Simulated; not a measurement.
# Eu in Cmcm, not its usual structure: parallel and opposed starts, part 2 of 2

Aim: find out whether Eu in Cmcm, not its usual structure carries moments, and which collinear order costs least.

Plane-wave spin-polarised DFT; first run at PBEsol with U = 7.8 eV on Eu f; each input names its own settings.

So far, largest site moment (μB): step 2 (start 1: ferro ++) 7.26; step 3 (run 2 (antiferro q=(0,1/2,0) +−−+)) 7.13; step 4 (start 3: antiferro q=(0,1/2,1/2) +−+−) 7.10.

This is not the structure that Eu takes at ambient pressure and room temperature (bcc); it is a model or a phase of other conditions.

## 5. Start 4: antiferro +−

Level of this step: PBEsol with U = 7.8 eV on Eu f; plane-wave spin-polarised DFT, collinear, default PAW files, self-consistent single point.

A self-consistent run from these starting moments shows which magnetic state they lead to.

Contents of input.yaml:

```yaml
crystal:
  lattice:
    - [1.99706651, -3.47970938, 0.0]
    - [1.99706651, 3.47970938, 0.0]
    - [0.0, 0.0, 6.34072505]
  atoms:
    - { symbol: Eu, position: [0.83686714, 0.16313286, 0.25], spin: 7.0 }
    - { symbol: Eu, position: [0.16313286, 0.83686714, 0.75], spin: -7.0 }
magnetization:
  spin_polarized: true
kpoints:
  mp_grid: { grid: [10, 10, 6] }
hamiltonian:
  xc: pbesol
  hubbard: { sites: [{ species: Eu, l: f, u_eff: 7.8 }] }
scf:
  occupations: { method: fermi_dirac, width: 0.05 }
  lower_state_search: "off"
checkpoint:
  write: ground.run
  compress: false
  write_wavefunctions: false
  write_every: 100000
```

Started as:

```console
$ dft run input.yaml --threads 2 --pin off --max-ram 5120MiB --backend cpu --events-out ev --progress --plain --runs-dir out
```

Numbers of over 12 decimals in the logs are rounded to 6 here.

The program printed:

```text
[...]
Crystal: 2 atoms, lattice volume = 88.126 Å³
Basis set: ecut = 420 eV, 1741 PW (Γ)
Bands: 29, of which v1, the nominal top of the filled ones, is band 17 counted from 1 (16 counted from 0)
Symmetry: 4 space group operations
[...]
k-points: 124 of 600 (time reversal used)
[...]
Starting moments: Σ|m| = 14 μB on 2 of 2 sites
[...]
k-point 0 ↑: bands = [... 13 lower, 5.0472, 5.0492, 5.1167, 7.2738, 9.6315, 10.5072, 10.5889, 11.0823, ... 9 higher]
  k-point 1 ↑: bands = [... 13 lower, 5.0472, 5.0494, 5.1167, 7.1039, 9.5682, 10.4612, 10.5347, 10.9249, ... 9 higher]
  k-point 2 ↑: bands = [... 13 lower, 5.0497, 5.1167, 5.1496, 6.6020, 9.6022, 10.4028, 10.4586, 10.5416, ... 9 higher]
  k-point 123 ↓: bands = [... 13 lower, 5.0613, 5.0700, 7.3238, 7.5365, 8.9837, 9.4489, 9.8948, 10.4534, ... 9 higher]
Occupation matrices written to <dir>
[key lines of the parts left out:]
SCF converged after 14 iterations (12 of them on 29 bands)
Magnetization: -0.0000 μB (17.0000 up, 17.0000 down)
Free energy (F): -17328.309570 eV
Fermi energy:    8.477268 eV
```

Elapsed: 62 s, on 2 threads of Arm Neoverse V2, shared host; peak memory 0.82 GiB.

The run ends antiferromagnetic, with moments up to 7.11 μB, 33.7 meV an atom above the first run in free energy.

## 6. Order 5, typed as antiferro q=(1/2,1/2,0) +−+−

The cell is doubled to 4 atoms to hold this order.

input.yaml, the sections that differ from step 5:

```yaml
crystal:
  lattice:
    - [3.99413302, -6.95941876, 0.0]
    - [3.99413302, 0.0, 0.0]
    - [0.0, 0.0, 6.34072505]
  atoms:
    - { symbol: Eu, position: [0.33686714, 0.16313286, 0.25], spin: 7.0 }
    - { symbol: Eu, position: [0.83686714, 0.16313286, 0.25], spin: -7.0 }
    - { symbol: Eu, position: [0.66313286, 0.83686714, 0.75], spin: 7.0 }
    - { symbol: Eu, position: [0.16313286, 0.83686714, 0.75], spin: -7.0 }
kpoints:
  mp_grid: { grid: [5, 10, 6] }
# magnetization, hamiltonian, scf, checkpoint: as in step 5
```

The program printed:

```text
[...]
Crystal: 4 atoms, lattice volume = 176.252 Å³
Basis set: ecut = 420 eV, 3467 PW (Γ)
Bands: 58, of which v1, the nominal top of the filled ones, is band 34 counted from 1 (33 counted from 0)
Symmetry: 8 space group operations
[...]
k-points: 72 of 300
[...]
Starting moments: Σ|m| = 28 μB on 4 of 4 sites
[...]
k-point 0 ↑: bands = [... 30 lower, 5.0923, 7.2005, 7.4036, 7.9824, 8.3615, 8.8628, 9.6755, 10.1926, ... 21 higher]
  k-point 1 ↑: bands = [... 30 lower, 5.0903, 7.0217, 7.3527, 7.9366, 8.5717, 8.8291, 9.6132, 10.2255, ... 21 higher]
  k-point 2 ↑: bands = [... 30 lower, 5.1779, 6.5139, 7.3339, 7.7326, 8.9174, 8.9508, 9.6636, 10.2152, ... 21 higher]
  k-point 71 ↓: bands = [... 30 lower, 6.6261, 6.6261, 7.0162, 7.0162, 9.2088, 9.2088, 9.5039, 9.5039, ... 21 higher]
Occupation matrices written to <dir>
[key lines of the parts left out:]
SCF converged after 14 iterations (12 of them on 58 bands)
Magnetization: 0.0000 μB (34.0000 up, 34.0000 down)
Free energy (F): -34656.598061 eV
Fermi energy:    8.479647 eV
```

Elapsed: 48 s, on 2 threads; peak memory 1.3 GiB; 96 s of CPU time.

The run ends antiferromagnetic, with moments up to 7.09 μB, 39.0 meV an atom above the first run in free energy.

## 7. Run 6 (antiferro q=(1/2,1/2,1/2) +−+−)

The cell is doubled to 4 atoms to hold this order.

This run holds the same structure in another cell (c 6.341 → 7.503 Å, α 90.0 → 74.6°, β 90.0 → 57.7°).

input.yaml, the sections that differ from step 6:

```yaml
crystal:
  lattice:
    - [3.99413302, -6.95941876, 0.0]
    - [3.99413302, 0.0, 0.0]
    - [1.99706651, -3.47970938, 6.34072505]
  atoms:
    - { symbol: Eu, position: [0.21186714, 0.16313286, 0.25], spin: 7.0 }
    - { symbol: Eu, position: [0.71186714, 0.16313286, 0.25], spin: -7.0 }
    - { symbol: Eu, position: [0.28813286, 0.83686714, 0.75], spin: 7.0 }
    - { symbol: Eu, position: [0.78813286, 0.83686714, 0.75], spin: -7.0 }
kpoints:
  mp_grid: { grid: [10, 10, 10] }
# magnetization, hamiltonian, scf, checkpoint: as in step 6
```

The program printed:

```text
[...]
Crystal: 4 atoms, lattice volume = 176.252 Å³
Basis set: ecut = 420 eV, 3473 PW (Γ)
Bands: 58, of which v1, the nominal top of the filled ones, is band 34 counted from 1 (33 counted from 0)
Symmetry: 4 space group operations
[...]
k-points: 282 of 1000
[...]
Starting moments: Σ|m| = 28 μB on 4 of 4 sites
[...]
k-point 0 ↑: bands = [... 30 lower, 5.0729, 7.1869, 7.4712, 7.4809, 9.1030, 9.1840, 9.5994, 10.1275, ... 21 higher]
  k-point 1 ↑: bands = [... 30 lower, 5.0810, 7.1252, 7.3810, 7.6181, 9.0149, 9.1282, 9.5837, 10.1713, ... 21 higher]
  k-point 2 ↑: bands = [... 30 lower, 5.0931, 6.9429, 7.3357, 7.7778, 8.8718, 8.9521, 9.5611, 10.2278, ... 21 higher]
  k-point 281 ↓: bands = [... 30 lower, 7.3180, 7.7484, 7.9045, 8.5195, 8.6854, 8.7417, 9.1633, 9.2441, ... 21 higher]
Occupation matrices written to <dir>
[key lines of the parts left out:]
SCF converged after 14 iterations (12 of them on 58 bands)
Magnetization: 0.0000 μB (34.0000 up, 34.0000 down)
Free energy (F): -34656.610009 eV
Fermi energy:    8.490578 eV
```

Run time: 3.5 min. Hardware: 2 threads; peak memory 4 GiB; 6.8 min of CPU time.

The run ends antiferromagnetic, with moments up to 7.10 μB, 36.0 meV an atom above the first run in free energy.

## 8. Ranking

Lowest of the starts tried; no proof of the ground state. Ranking, by row:

| typed order | final state | order kept | energy over the lowest (meV an atom) | energy (meV a magnetic atom) | largest moment (μB) | net moment (μB a cell) | atoms |
| --- | --- | --- | --- | --- | --- | --- | --- |
| ferro ++ | ferromagnetic | yes | 0 | 0 | 7.261 | 15.17 | 2 |
| antiferro q=(0,1/2,0) +--+ | antiferromagnetic | yes | 28.06 | 28.06 | 7.133 | 0 | 4 |
| antiferro +- | antiferromagnetic | yes | 33.7 | 33.7 | 7.106 | 0 | 2 |
| antiferro q=(0,1/2,1/2) +-+- | antiferromagnetic | yes | 35.78 | 35.78 | 7.1 | 0 | 4 |
| antiferro q=(1/2,1/2,1/2) +-+- | antiferromagnetic | yes | 35.98 | 35.98 | 7.099 | 0 | 4 |
| antiferro q=(1/2,1/2,0) +-+- | antiferromagnetic | yes | 38.97 | 38.97 | 7.086 | 0 | 4 |

## 9. Do the couplings give these energies?

Couplings from a run on the lowest state (constrained moments), the nearest shells, then any above a tenth of the largest J:

```csv
pair,distance (Å),mean J (meV),range within the shell (meV)
Eu–Eu,3.90,5.46,0
Eu–Eu,3.94,5.23,0
Eu–Eu,3.99,4.01,0
Eu–Eu,4.01,3.98,0
Eu–Eu,5.58,-0.302,0
Eu–Eu,5.66,-0.344,0
Eu–Eu,6.34,0.363,0
Eu–Eu,6.86,-0.680,0
Eu–Eu,6.89,-0.650,0
Eu–Eu,6.93,-0.683,0.14
Eu–Eu,6.96,-0.771,0
Eu–Eu,7.99,-0.703,0
Eu–Eu,8.02,-0.675,0
```

With E = −Σ J e·e over ordered pairs, summed pair by pair out to 11.95 Å, the orders cost (meV a magnetic atom):

| typed order | self-consistent | from the couplings |
| --- | --- | --- |
| ferro ++ | 0.0 | 0.0 |
| antiferro q=(0,1/2,0) +--+ | 28.1 | 31.6 |
| antiferro +- | 33.7 | 36.2 |
| antiferro q=(0,1/2,1/2) +-+- | 35.8 | 40.7 |
| antiferro q=(1/2,1/2,1/2) +-+- | 36.0 | 40.7 |
| antiferro q=(1/2,1/2,0) +-+- | 39.0 | 48.9 |

## 10. Results

```yaml
lowest_state_found: ferromagnetic (typed ferro ++)
largest_site_moment_in_that_state: 7.26 μB
net_moment_a_cell_in_that_state: 15.2 μB
next_state: antiferromagnetic, 28.1 meV a magnetic atom higher
```

What this shows: Of the runs that finished, the ferromagnetic state from the start «ferro ++» lies lowest, with moments up to 7.26 μB, 28 meV a magnetic atom below the next, an antiferromagnetic state. The moments on Eu change by no more than 3 % between the orders, so they keep their size. A coupling run on the lowest state with moments reads a negative rotation (-30 meV a cell at q = (0.17, -0.25, 0.00) of its cell, a point of a coarse mesh), so another order, collinear or not, may lie lower; for orders in the ranking the self-consistent energies outweigh this reading. The couplings rank the orders as the self-consistent runs do; the largest miss is 9.98 meV, on an order at 39.0 meV.

Caveats: The k meshes of the cells are not all equivalent, which blurs small differences. Only free energies at a smearing of 0.05 eV are compared; with states at the Fermi level the differences shift at zero width. Only 6 distinct collinear end states were compared; further patterns, canted and longer-period orders are not in the ranking. The cell is a computed entry of a database, at its computed volume; whether it is the phase that this substance takes at low temperature was not checked, so the results belong to this structure alone. The program's own search for lower states was off in the run that this rests on. The 4f shell is half filled, so it carries no orbital moment to first order.

[Logs and program files are shortened in this print: banners, set-up blocks, solver, clock and traceback lines can be left out without a mark of their own.]

[Logs are printed without paths, hosts, clocks, repeated set-up lines and the standing remarks that a program may print on its own settings, such as how far it seeks lower states.]

[Hosts, paths, dates, database ids (printed as entryN), source tags and the programs' standing remarks are cut or masked in the printed files.]

[Where a cell is said to come from a database of computed structures, the database is the Materials Project.]
